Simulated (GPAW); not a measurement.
# Mg2Si (Fm-3m): G0W0 with GPAW, start to end

How does a plane-wave GW calculation on Mg2Si (Fm-3m) run from the first input to the gap?

Main program and level: GPAW 26.7.0; PBE and many-body steps on it, plane waves.

## 1. Starting point

Symmetry: Fm-3m, No. 225, cubic system. The conventional cell has a = 6.350 Å, b = 6.350 Å, c = 6.350 Å, α = 90.00°, β = 90.00°, γ = 90.00°. Nearest to Mg lie 4 Si at 2.75 Å. Nearest to Si lie 8 Mg at 2.75 Å. Farther neighbours are not listed.

Coordinates:

```
Mg Si
1.0
     0.00000    3.17500    3.17500
     3.17500    0.00000    3.17500
     3.17500    3.17500    0.00000
Mg Si
2 1
Direct
  0.25000 0.25000 0.25000
  0.75000 0.75000 0.75000
  0.00000 0.00000 0.00000
```

The cell and positions come from the Crystallography Open Database and are kept as given unless a step says otherwise.

## 2. Ground state

This step: GPAW 26.7.0; DFT, PBE, plane waves, PAW.

The ground-state density comes first.

run.py

```python
import json
import numpy as np
from gpaw.mpi import world
from ase import Atoms
from gpaw import GPAW, PW, FermiDirac

atoms = Atoms(['Mg', 'Mg', 'Si'],
    cell=[[0.0000000000, 3.1750000000, 3.1750000000],
      [3.1750000000, 0.0000000000, 3.1750000000],
      [3.1750000000, 3.1750000000, 0.0000000000]],
    scaled_positions=[[0.2500000000, 0.2500000000, 0.2500000000],
      [0.7500000000, 0.7500000000, 0.7500000000],
      [0.0000000000, 0.0000000000, 0.0000000000]],
    pbc=(True, True, True))
calc = GPAW(mode=PW(450),
    xc='PBE',
    kpts={'size': (6, 6, 6), 'gamma': True},
    occupations=FermiDirac(0.001),
    nbands=-7,
    convergence={'density': 1e-6, 'bands': -3},
    maxiter=100,
    txt='gs.txt')
atoms.calc = calc
res = {'energy': atoms.get_potential_energy()}
kpts = calc.get_ibz_k_points()
res['kpts'] = kpts
res['eigenvalues'] = [calc.get_eigenvalues(kpt=k) for k in range(len(kpts))]
res['n_electrons'] = calc.get_number_of_electrons()
calc.write('gs.gpw')

if world.rank == 0:
    with open('result.json', 'w') as f:
        json.dump(res, f, default=lambda x: x.tolist())
```

On the command line:

```console
mpirun -n 8 gpaw python run.py
```

Numbers of over 12 decimals in the logs are rounded to 6 here.

Output:

```text
__  _  _
 | _ |_)|_||  |
 |__||  | ||/\| - 26.7.0

Input parameters:
  mode=PW(ecut=450.000000),
  convergence={'density': 1e-06, 'bands': -3},
  kpts=MonkhorstPack(size=(6, 6, 6), gamma=True),
  maxiter=100,
  nbands=-7,
  occupations=Occupations(name='fermi-dirac', width=0.001, fixmagmom=False),
  xc=XC(name='PBE')
  [... matrices ...]
Diagonalizing LCAO Hamiltonian
Converting LCAO to pw mode

                      Mg

            Mg

       Si

Atoms  # Å, Bohr magnetons
|   | symbol |        x |        y |        z |    initial magnetic moments |
| 0 |     Mg | 1.587500 | 1.587500 | 1.587500 | ( 0.0000,  0.0000,  0.0000) |
| 1 |     Mg | 4.762500 | 4.762500 | 4.762500 | ( 0.0000,  0.0000,  0.0000) |
| 2 |     Si | 0.000000 | 0.000000 | 0.000000 | ( 0.0000,  0.0000,  0.0000) |

Unit cell  # Å
| periodic |        x |        y |        z |  lengths |    angles |
|      yes | 0.000000 | 3.175000 | 3.175000 | 4.490128 | 60.000000 |
|      yes | 3.175000 | 0.000000 | 3.175000 | 4.490128 | 60.000000 |
|      yes | 3.175000 | 3.175000 | 0.000000 | 4.490128 | 60.000000 |

Number of symmetries: 48
Symmetry operations  # r_c * U_cc + t_c -> r_c
|    | kind |            matrix            |
|  0 |  σ   |  1, 0, 0,  1, 0,-1,  1,-1, 0 |
|  1 |  C2  |  1, 0, 0,  1,-1, 0,  1, 0,-1 |
|  2 |  E   |  1, 0, 0,  0, 1, 0,  0, 0, 1 |
|  3 |  σ   |  1, 0, 0,  0, 0, 1,  0, 1, 0 |
|  4 |  C4  |  1, 0,-1,  1, 0, 0,  1,-1, 0 |
|  5 |  S6  |  1, 0,-1,  1,-1, 0,  1, 0, 0 |
|  6 |  σ   |  1, 0,-1,  0, 1,-1,  0, 0,-1 |
|  7 |  C3  |  1, 0,-1,  0, 0,-1,  0, 1,-1 |
|  8 |  S6  |  1,-1, 0,  1, 0, 0,  1, 0,-1 |
|  9 |  C4  |  1,-1, 0,  1, 0,-1,  1, 0, 0 |
| 10 |  C3  |  1,-1, 0,  0,-1, 1,  0,-1, 0 |
| 11 |  σ   |  1,-1, 0,  0,-1, 0,  0,-1, 1 |
| 12 |  σ   |  0, 1, 0,  1, 0, 0,  0, 0, 1 |
| 13 |  C4  |  0, 1, 0,  0, 1,-1, -1, 1, 0 |
| 14 |  C3  |  0, 1, 0,  0, 0, 1,  1, 0, 0 |
| 15 |  S6  |  0, 1, 0, -1, 1, 0,  0, 1,-1 |
| 16 |  C2  |  0, 1,-1,  1, 0,-1,  0, 0,-1 |
| 17 |  σ   |  0, 1,-1,  0, 1, 0, -1, 1, 0 |
| 18 |  S4  |  0, 1,-1,  0, 0,-1,  1, 0,-1 |
| 19 |  C4  |  0, 1,-1, -1, 1, 0,  0, 1, 0 |
| 20 |  C3  |  0, 0, 1,  1, 0, 0,  0, 1, 0 |
| 21 |  σ   |  0, 0, 1,  0, 1, 0,  1, 0, 0 |
| 22 |  S6  |  0, 0, 1,  0,-1, 1, -1, 0, 1 |
| 23 |  C4  |  0, 0, 1, -1, 0, 1,  0,-1, 1 |
| 24 |  S4  |  0, 0,-1,  1, 0,-1,  0, 1,-1 |
| 25 |  C3  |  0, 0,-1,  0, 1,-1,  1, 0,-1 |
| 26 |  C2  |  0, 0,-1,  0,-1, 0, -1, 0, 0 |
| 27 |  S6  |  0, 0,-1, -1, 0, 0,  0,-1, 0 |
| 28 |  S4  |  0,-1, 1,  1,-1, 0,  0,-1, 0 |
| 29 |  C4  |  0,-1, 1,  0, 0, 1, -1, 0, 1 |
| 30 |  C2  |  0,-1, 1,  0,-1, 0,  1,-1, 0 |
| 31 |  σ   |  0,-1, 1, -1, 0, 1,  0, 0, 1 |
| 32 |  C3  |  0,-1, 0,  1,-1, 0,  0,-1, 1 |
| 33 |  S6  |  0,-1, 0,  0, 0,-1, -1, 0, 0 |
| 34 |  S4  |  0,-1, 0,  0,-1, 1,  1,-1, 0 |
| 35 |  C2  |  0,-1, 0, -1, 0, 0,  0, 0,-1 |
| 36 |  C2  | -1, 1, 0,  0, 1, 0,  0, 1,-1 |
| 37 |  S6  | -1, 1, 0,  0, 1,-1,  0, 1, 0 |
| 38 |  S4  | -1, 1, 0, -1, 0, 1, -1, 0, 0 |
| 39 |  C3  | -1, 1, 0, -1, 0, 0, -1, 0, 1 |
| 40 |  S6  | -1, 0, 1,  0, 0, 1,  0,-1, 1 |
| 41 |  C2  | -1, 0, 1,  0,-1, 1,  0, 0, 1 |
| 42 |  C3  | -1, 0, 1, -1, 1, 0, -1, 0, 0 |
| 43 |  S4  | -1, 0, 1, -1, 0, 0, -1, 1, 0 |
| 44 |  C2  | -1, 0, 0,  0, 0,-1,  0,-1, 0 |
| 45 |  i   | -1, 0, 0,  0,-1, 0,  0, 0,-1 |
| 46 |  σ   | -1, 0, 0, -1, 1, 0, -1, 0, 1 |
| 47 |  C2  | -1, 0, 0, -1, 0, 1, -1, 1, 0 |

BZ-sampling:
  Number of BZ points: 216
  Number of IBZ points: 16

  Monkhorst-Pack size: [6, 6, 6]
  Monkhorst-Pack shift: [0.083333, 0.083333, 0.083333]

K-points  # in reciprocal-cell coordinates
|     |                                coordinates |     weight |
|   0 | (  0.00000000,   0.00000000,   0.00000000) | 0.00462963 |
|   1 | (  0.16666667,   0.16666667,   0.00000000) | 0.02777778 |
|   2 | (  0.16666667,   0.16666667,   0.16666667) | 0.03703704 |
|   3 | (  0.33333333,   0.16666667,   0.16666667) | 0.05555556 |
|   4 | (  0.33333333,   0.33333333,  -0.33333333) | 0.05555556 |
|   5 | (  0.33333333,   0.33333333,   0.00000000) | 0.02777778 |
|   6 | (  0.33333333,   0.33333333,   0.16666667) | 0.11111111 |
|   7 | (  0.33333333,   0.33333333,   0.33333333) | 0.03703704 |
|   8 | (  0.50000000,   0.33333333,  -0.33333333) | 0.11111111 |
|   9 | (  0.50000000,   0.33333333,  -0.16666667) | 0.05555556 |
| ... |                                            |            |
|  15 | (  0.50000000,   0.50000000,   0.50000000) | 0.01851852 |

Plane wave coefficients: 1411
Cutoff: 450.000000 eV

Spin-components: 1 (collinear spins)
Bands:           19
Projectors:      15
Spin-degeneracy: 2
Datatype:        complex128

  Storage: CPU
  Wave functions: 6_863_104 bytes (857_888 per core)
  Projectors: 7_946_752 bytes (993_344 per core)
  [... matrices ...]
Parallelization:
  kpt:    8
  domain: 1
  band:   1

Density:
  Valence electrons: 24.0
  Components: 1
  Grid points: [24 24 24]
  Charge: 0.0  # |e|

Potential:
  Grid points: [24 24 24]

species:
  Mg:
    name:    Magnesium
    Z:       12.0
    valence: 10
    core:    2
    charge:  0.0  # [|e|]
    compensation charges:
      type: gauss
      rc: 0.33  # [Å]
      lmax: 2
    cutoffs:
      filter: 1.86  # [Å]
      core: 0.54  # [Å]
    projectors
    | kind |    occ | energy [eV] | rcut [Å] |
    |   2s |  2.000 |     -79.840 |    1.090 |
    |   3s |  2.000 |      -4.705 |    1.090 |
    |   2p |  6.000 |     -46.613 |    1.085 |
    |   3p |  0.000 |      -1.330 |    1.085 |
    |    d |        |       0.000 |    1.037 |

    Using partial waves for Mg as LCAO basis

  Si:
    name:    Silicon
    Z:       14.0
    valence: 4
    core:    10
    charge:  0.0  # [|e|]
    compensation charges:
      type: gauss
      rc: 0.33  # [Å]
      lmax: 2
    cutoffs:
      filter: 1.86  # [Å]
      core: 2.06  # [Å]
    projectors
    | kind |    occ | energy [eV] | rcut [Å] |
    |   3s |  2.000 |     -10.812 |    1.058 |
    |   3p |  2.000 |      -4.081 |    1.058 |
    |    s |        |      16.399 |    1.058 |
    |    p |        |      23.130 |    1.058 |
    |    d |        |       0.000 |    1.058 |

    Using partial waves for Si as LCAO basis

Reference energy: -18785.634028  # eV

eigensolver:
  PPCG
  Converge bands: -3
  niter=2

density mixing:
  MSR1-Mixer
  Pratt-step length: 0.05
  Maximum mixing coefficient: 0.75
  Old densities: 10
  SVD Regularization: 0.005
  Good broyden scale: 1.0
  Trust region scale: 1.0
  Backstep threshold: 4.0
  History deletion threshold: 6.0
  Fourier metric: weight=20.0, sigma=0.015

occupation numbers:
  Fermi-Dirac:
    width: 0.0010  # eV

poisson solver:
  ecut: 3600.000000  # eV

xc functional:
  name: PBE with 2 nearest neighbor stencil

Initialization done in: 2.039 s

convergence criteria:
- Maximum integral of absolute [dens]ity change: 1e-06 electrons / valence electron
- Maximum [total energy] change in last 3 cyles: 0.0005 eV / valence electron
- Maximum integral of absolute [eigenst]ate change: 4e-08 eV^2 / valence electron
maximum number of iterations: 100

SCF iterations
|iter     |     time |      energy | eigst |  dens |
|iter:   1|  |   -9.503572 | +0.74 |       |
|iter:   2|  |   -9.412550 | -1.40 | -1.14 |
|iter:   3|  |   -9.065107 | -1.14 | -1.18 |
|iter:   4|  |   -9.071071 | -3.03 | -1.81 |
|iter:   5|  |   -9.072363c| -3.58 | -2.22 |
|iter:   6|  |   -9.072371c| -5.13 | -3.60 |
|iter:   7|  |   -9.072373c| -6.12 | -4.01 |
|iter:   8|  |   -9.072373c| -7.57c| -4.85 |
|iter:   9|  |   -9.072373c| -8.50c| -5.78 |
|iter:  10|  |   -9.072373c| -8.57c| -6.51c|

Converged in 10 steps
SCF loop duration: 1.301 s (0.130 s/step)
Energy contributions relative to reference atoms: (reference = -18785.634028)
  [... matrices ...]
Energy contributions:
  Kinetic:           5.494284
  Coulomb:          -1.867679
  Zero:             -0.058580
  External:          0.000000
  Xc:              -12.640398
  Entropy:          -0.000000
  Spinorbit:         0.000000
  ----------------------------
  Free energy:      -9.072373
  Extrapolated:     -9.072373

dipole moment: (-13.818021, -13.818021, -13.818021)  # |e|*Ang

Fermi level: 4.220
Eigenvalues  # (at kpt = [0.000, 0.000, 0.000])
| band index |      eig [eV] | occ [0-2] |
|          0 |       -71.924 |     2.000 |
|        ... |               |           |
|          4 |       -38.703 |     2.000 |
|          5 |       -38.691 |     2.000 |
|          6 |       -38.691 |     2.000 |
|          7 |       -38.691 |     2.000 |
|          8 |        -5.001 |     2.000 |
|          9 |         4.109 |     2.000 |
|         10 |         4.109 |     2.000 |
|         11 |         4.109 |     2.000 |
|         12 |         5.991 |     0.000 |
|         13 |         6.677 |     0.000 |
|         14 |         6.677 |     0.000 |
|         15 |         6.677 |     0.000 |
|         16 |        10.635 |     0.000 |
|         17 |        11.420 |     0.000 |
|         18 |        11.420 |     0.000 |

Gap: 0.204 eV
Transition (v -> c):
  (s=0, k=0, n=11, [0.00, 0.00, 0.00]) -> (s=0, k=12, n=12, [0.50, 0.50, 0.00])
Direct/indirect transitions are different
Direct gap: 1.883 eV
Transition at: (s=0, k=0, n=11, [0.00, 0.00, 0.00])
# Writing to gs.gpw (mode='')
  [... matrices ...]
```

Elapsed: 5.1 s, on 8 MPI ranks of Intel Xeon Platinum 8488C (Sapphire Rapids), shared host; peak memory 1.3 GiB; 39 s of CPU time.

Numbers from this step:

```yaml
total_energy: -9.072 eV
gap: 0.2040 eV
k_of_the_valence_top: 0, 0, 0
k_of_the_conduction_bottom: 0.5, 0.5, 0
least_direct_gap: 1.883 eV
```

The gap is indirect, with the least direct gap 1.68 eV higher.

## 3. Bands along the symmetry lines

The cheap functional maps the bands first; the places of the edges decide which points the dearer methods must see.

run.py

```python
import json
import numpy as np
from gpaw.mpi import world
from gpaw import GPAW

path = [[0.000000, 0.000000, 0.000000],
    [0.062500, 0.000000, 0.062500],
    [0.125000, 0.000000, 0.125000],
    [0.187500, 0.000000, 0.187500],
    [0.250000, 0.000000, 0.250000],
    [0.312500, 0.000000, 0.312500],
    [0.375000, 0.000000, 0.375000],
    [0.437500, 0.000000, 0.437500],
    [0.500000, 0.000000, 0.500000],
    [0.515625, 0.031250, 0.515625],
    [0.531250, 0.062500, 0.531250],
    [0.546875, 0.093750, 0.546875],
    [0.562500, 0.125000, 0.562500],
    [0.578125, 0.156250, 0.578125],
    [0.593750, 0.187500, 0.593750],
    [0.609375, 0.218750, 0.609375],
    [0.625000, 0.250000, 0.625000],
    [0.375000, 0.375000, 0.750000],
    [0.328125, 0.328125, 0.656250],
    [0.281250, 0.281250, 0.562500],
    [0.234375, 0.234375, 0.468750],
    [0.187500, 0.187500, 0.375000],
    [0.140625, 0.140625, 0.281250],
    [0.093750, 0.093750, 0.187500],
    [0.046875, 0.046875, 0.093750],
    [0.000000, 0.000000, 0.000000],
    [0.062500, 0.062500, 0.062500],
    [0.125000, 0.125000, 0.125000],
    [0.187500, 0.187500, 0.187500],
    [0.250000, 0.250000, 0.250000],
    [0.312500, 0.312500, 0.312500],
    [0.375000, 0.375000, 0.375000],
    [0.437500, 0.437500, 0.437500],
    [0.500000, 0.500000, 0.500000],
    [0.500000, 0.468750, 0.531250],
    [0.500000, 0.437500, 0.562500],
    [0.500000, 0.406250, 0.593750],
    [0.500000, 0.375000, 0.625000],
    [0.500000, 0.343750, 0.656250],
    [0.500000, 0.312500, 0.687500],
    [0.500000, 0.281250, 0.718750],
    [0.500000, 0.250000, 0.750000],
    [0.500000, 0.218750, 0.718750],
    [0.500000, 0.187500, 0.687500],
    [0.500000, 0.156250, 0.656250],
    [0.500000, 0.125000, 0.625000],
    [0.500000, 0.093750, 0.593750],
    [0.500000, 0.062500, 0.562500],
    [0.500000, 0.031250, 0.531250],
    [0.500000, 0.000000, 0.500000]]
calc = GPAW('gs.gpw').fixed_density(kpts=path,
    symmetry='off',
    nbands=22,
    convergence={'bands': 18},
    txt='bands.txt')
res = {}
kpts = calc.get_ibz_k_points()
res['kpts'] = kpts
res['eigenvalues'] = [calc.get_eigenvalues(kpt=k) for k in range(len(kpts))]
res['n_electrons'] = calc.get_number_of_electrons()

if world.rank == 0:
    with open('result.json', 'w') as f:
        json.dump(res, f, default=lambda x: x.tolist())
```

On the command line:

```console
mpirun -n 8 gpaw python run.py
```

Output:

```text
Diagonalizing LCAO Hamiltonian
Converting LCAO to pw mode
convergence criteria:
- Maximum integral of absolute [eigenst]ate change: 4e-08 eV^2 / valence electron
maximum number of iterations: 100

SCF iterations
|iter     |     time |      energy | eigst |  dens |
|iter:   1|  |             | +1.08 |       |
|iter:   2|  |             | -0.10 |       |
|iter:   3|  |             | -0.23 |       |
[...]
|iter:   7|  |             | -5.56 |       |
|iter:   8|  |             | -6.97 |       |
|iter:   9|  |             | -7.61c|       |
SCF steps: 9
  __  _  _
 | _ |_)|_||  |
 |__||  | ||/\| - 26.7.0

Input parameters:
  mode=PW(ecut=450.000000),
  convergence={'bands': 18},
  gpts=array([24, 24, 24]),
  kpts=KPoints(kpts=array([[0.      , 0.      , 0.      ],
         [0.0625  , 0.      , 0.0625  ],
         [0.125   , 0.      , 0.125   ],
         [0.1875  , 0.      , 0.1875  ],
[...]
[0.515625, 0.03125 , 0.515625],
[...]
[0.546875, 0.09375 , 0.546875],
[...]
[0.578125, 0.15625 , 0.578125],
[...]
[0.609375, 0.21875 , 0.609375],
[...]
[0.328125, 0.328125, 0.65625 ],
[...]
[0.234375, 0.234375, 0.46875 ],
[...]
[0.140625, 0.140625, 0.28125 ],
[...]
[0.046875, 0.046875, 0.09375 ],
[...]
[0.5     , 0.0625  , 0.5625  ],
         [0.5     , 0.03125 , 0.53125 ],
         [0.5     , 0.      , 0.5     ]])),
  maxiter=100,
  nbands=22,
  occupations=Occupations(name='fermi-dirac', width=0.001, fixmagmom=False),
  parallel={},
  symmetry=Symmetry(point_group=False, time_reversal=False),
  xc=XC(name='PBE')
  [... matrices ...]
timing:  # [seconds]
  Total: 0.034  # ━━━━━━━━━━━━━━━━━━━━━━━━━━━━━━━━━━━━━━━━━━━━━━━━━━━━━━━━━━━
```

Wall time 6.3 s (8 MPI ranks); peak memory 1.4 GiB; 49 s of CPU time.

Numbers from this step:

* gap: 0.2040 eV
* k of the valence top: 0, 0, 0
* k of the conduction bottom: 0.5, 0, 0.5
* least direct gap: 1.883 eV

The gap is 0.204 eV, as in the run before at this level.

The electronic bands at the labelled points (eV, zero at the top of the highest filled band):

| point | band 9 | band 10 | band 11 | band 12 | band 13 | band 14 | band 15 | band 16 |
| --- | --- | --- | --- | --- | --- | --- | --- | --- |
| Γ | -9.11 | 0.00 | 0.00 | 0.00 | 1.88 | 2.57 | 2.57 | 2.57 |
| halfway | -8.38 | -2.42 | -1.25 | -1.25 | 1.22 | 1.79 | 4.80 | 4.80 |
| X | -7.12 | -4.43 | -1.94 | -1.94 | 0.20 | 0.41 | 7.94 | 7.94 |
| halfway | -7.11 | -4.32 | -2.59 | -1.86 | 0.39 | 1.27 | 7.04 | 7.30 |
| U | -7.14 | -4.01 | -3.44 | -1.62 | 0.70 | 2.98 | 5.85 | 6.09 |
| jump to K | -7.14 | -4.01 | -3.44 | -1.62 | 0.70 | 2.98 | 5.85 | 6.09 |
| halfway | -8.32 | -2.90 | -1.96 | -0.39 | 2.38 | 3.39 | 3.46 | 3.79 |
| Γ | -9.11 | 0.00 | 0.00 | 0.00 | 1.88 | 2.57 | 2.57 | 2.57 |
| halfway | -8.57 | -2.79 | -0.43 | -0.43 | 1.67 | 3.02 | 3.02 | 4.84 |
| L | -7.68 | -4.76 | -0.70 | -0.70 | 1.27 | 2.55 | 2.55 | 5.02 |
| halfway | -7.42 | -4.37 | -2.49 | -1.47 | 2.16 | 2.40 | 4.51 | 5.06 |
| W | -7.07 | -3.60 | -3.60 | -2.65 | 2.67 | 3.57 | 3.57 | 3.91 |
| halfway | -7.10 | -4.22 | -2.65 | -2.36 | 1.17 | 1.50 | 5.87 | 6.02 |
| X | -7.12 | -4.43 | -1.94 | -1.94 | 0.20 | 0.41 | 7.94 | 7.94 |

The electronic bands as a text plot (rows in eV, shown from -8.0 to 3.9 only):

```
    3.7 |                     +++++++                +   ++
    3.2 |  ++             +     +++      ++++       +   ++ +
    2.7 |+++++           +       ++++++++++  +++++++   + ++++
    2.2 | +++                 +++  +++  +++         +++++   +
    1.7 |+   +++        +   ++        ++   ++++   +++        +
    1.2 |     ++++     +   +                   +++           ++
    0.7 |       +++++ + +++                                   +++
    0.2 |*         +++++           ******                       +
   -0.3 | ***                   ***  *  *******
   -0.8 |  ***              ****   **          ******
   -1.3 |     **           *     ****    **         ***
   -1.8 |    *  ***********     *          *         * *        *
   -2.3 |     **      *          **                   * **   ***
   -2.8 |              **     ***           *          *  ****
   -3.3 |       **       ** ****             **         ** **
   -3.8 |         *       ****                          *****
   -4.3 |          *******                     *      **     ****
   -4.8 |                                       ******
   -5.3 |
   -5.8 |
   -6.3 |
   -6.8 |
   -7.3 |          *********                          ***********
   -7.8 |         *         ****                ******
         Γ           X  U|K            Γ         L        W     X
```

## 4. Empty states on the mesh, 4×4×4 mesh, 277 bands

The sums over transitions need many empty states on a uniform mesh; this step solves for them.

run.py

```python
import json
import numpy as np
from gpaw.mpi import world
from gpaw import GPAW

calc = GPAW('gs.gpw').fixed_density(kpts={'size': (4, 4, 4), 'gamma': True},
    parallel={'domain': 1, 'band': 1},
    txt='nscf.txt')
calc.diagonalize_full_hamiltonian(nbands=277)
calc.write('full.gpw', mode='all')
res = {}
kpts = calc.get_ibz_k_points()
res['kpts'] = kpts
res['eigenvalues'] = [calc.get_eigenvalues(kpt=k) for k in range(len(kpts))]
res['n_electrons'] = calc.get_number_of_electrons()

if world.rank == 0:
    with open('result.json', 'w') as f:
        json.dump(res, f, default=lambda x: x.tolist())
```

On the command line:

```console
mpirun -n 8 gpaw python run.py
```

Output:

```text
Diagonalizing LCAO Hamiltonian
Converting LCAO to pw mode
convergence criteria:
- Maximum integral of absolute [eigenst]ate change: 4e-08 eV^2 / valence electron
maximum number of iterations: 100

SCF iterations
|iter     |     time |      energy | eigst |  dens |
|iter:   1|  |             | +0.91 |       |
|iter:   2|  |             | -1.02 |       |
|iter:   3|  |             | -2.07 |       |
|iter:   4|  |             | -3.40 |       |
|iter:   5|  |             | -4.28 |       |
|iter:   6|  |             | -5.48 |       |
|iter:   7|  |             | -6.32 |       |
|iter:   8|  |             | -7.47c|       |
SCF steps: 8
  __  _  _
 | _ |_)|_||  |
 |__||  | ||/\| - 26.7.0

Input parameters:
  mode=PW(ecut=450.000000),
  convergence={'density': 1e-06, 'bands': -3},
  gpts=array([24, 24, 24]),
  kpts=MonkhorstPack(size=(4, 4, 4), gamma=True),
  maxiter=100,
  nbands=19,
  occupations=Occupations(name='fermi-dirac', width=0.001, fixmagmom=False),
  parallel={'domain': 1, 'band': 1},
  xc=XC(name='PBE')
Matrix size: 1411x1411
# Writing to full.gpw (mode='all')
  [... matrices ...]

timing:  # [seconds]
  Total: 2.102  # ━━━━━━━━━━━━━━━━━━━━━━━━━━━━━━━━━━━━━━━━━━━━━━━━━━━━━━━━━━━
```

It took 6.3 s on 8 MPI ranks; peak memory 2.1 GiB; 49 s of CPU time.

Numbers from this step:

| Quantity | Value |
| --- | --- |
| gap | 0.2040 eV |
| k of the valence top | 0, 0, 0 |
| k of the conduction bottom | 0.5, 0.5, 0 |
| least direct gap | 1.883 eV |
| k points computed | 8 |
| lowest point of the top converged band, above the valence top | 138.2261 eV |

On this mesh the gap is 0.204 eV.

(Continued in part 2 of 2.)

[Paths, hosts, dates, memory and timing lines, banners, echoed tables and standing remarks are left out of the program output.]

[Logs are printed without paths, hosts, clocks, repeated set-up lines and the standing remarks that a program may print on its own settings, such as how far it seeks lower states.]

[Runs of the session that timed out or met a known fault of the program may be left out.]

[Hosts, paths, dates, database ids (printed as entryN), source tags and the programs' standing remarks are cut or masked in the printed files.]
